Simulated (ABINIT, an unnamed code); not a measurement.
Planning a run of the unnamed code on Cu2O (Cuprite). The input:

```yaml
crystal:
  lattice:
    - [4.26, 0.0, 0.0]
    - [0.0, 4.26, 0.0]
    - [0.0, 0.0, 4.26]
  atoms:
    - { symbol: Cu, position: [0.25, 0.25, 0.25] }
    - { symbol: Cu, position: [0.25, 0.75, 0.75] }
    - { symbol: Cu, position: [0.75, 0.75, 0.25] }
    - { symbol: Cu, position: [0.75, 0.25, 0.75] }
    - { symbol: O, position: [0.0, 0.0, 0.0] }
    - { symbol: O, position: [0.5, 0.5, 0.5] }
kpoints:
  mp_grid: { grid: [6, 6, 6] }
hamiltonian:
  xc: lda
scf:
  occupations: { method: fixed }
dielectric: {}
```

The database entry behind the starting cell differs from later determinations by our own check (0.1 to 0.3 % short, probably kX units), so it need not match the best structure at ambient conditions.

```sh
dft run input.yaml --threads 16 --pin off --max-ram 29491MiB --backend cpu --events-out ev --progress --plain --runs-dir out
```

**Question.** How long will it take on 16 threads of Arm Neoverse N1, shared host, and how much memory?

It took 23 s; on shared hardware allow 12 s to 47 s. Peak host memory was 1.2 GiB.

[Paths, hosts, dates, memory and timing lines, banners, echoed tables and standing remarks are left out of the program output.]

[Logs are printed without paths, hosts, clocks, repeated set-up lines and the standing remarks that a program may print on its own settings, such as how far it seeks lower states.]

[Runs of the session that timed out or met a known fault of the program may be left out.]

[Hosts, paths, dates, database ids (printed as entryN), source tags and the programs' standing remarks are cut or masked in the printed files.]

[G0W0 gaps are taken among the corrected bands and points alone; a level outside them can change the order at an edge.]

[Where the unnamed code stands beside ABINIT at settings called matched, ABINIT's density can come from a denser mesh and the files from another edition; pairs whose starting gaps differed by over 0.03 eV were left out, so agreement reads better than it is.]
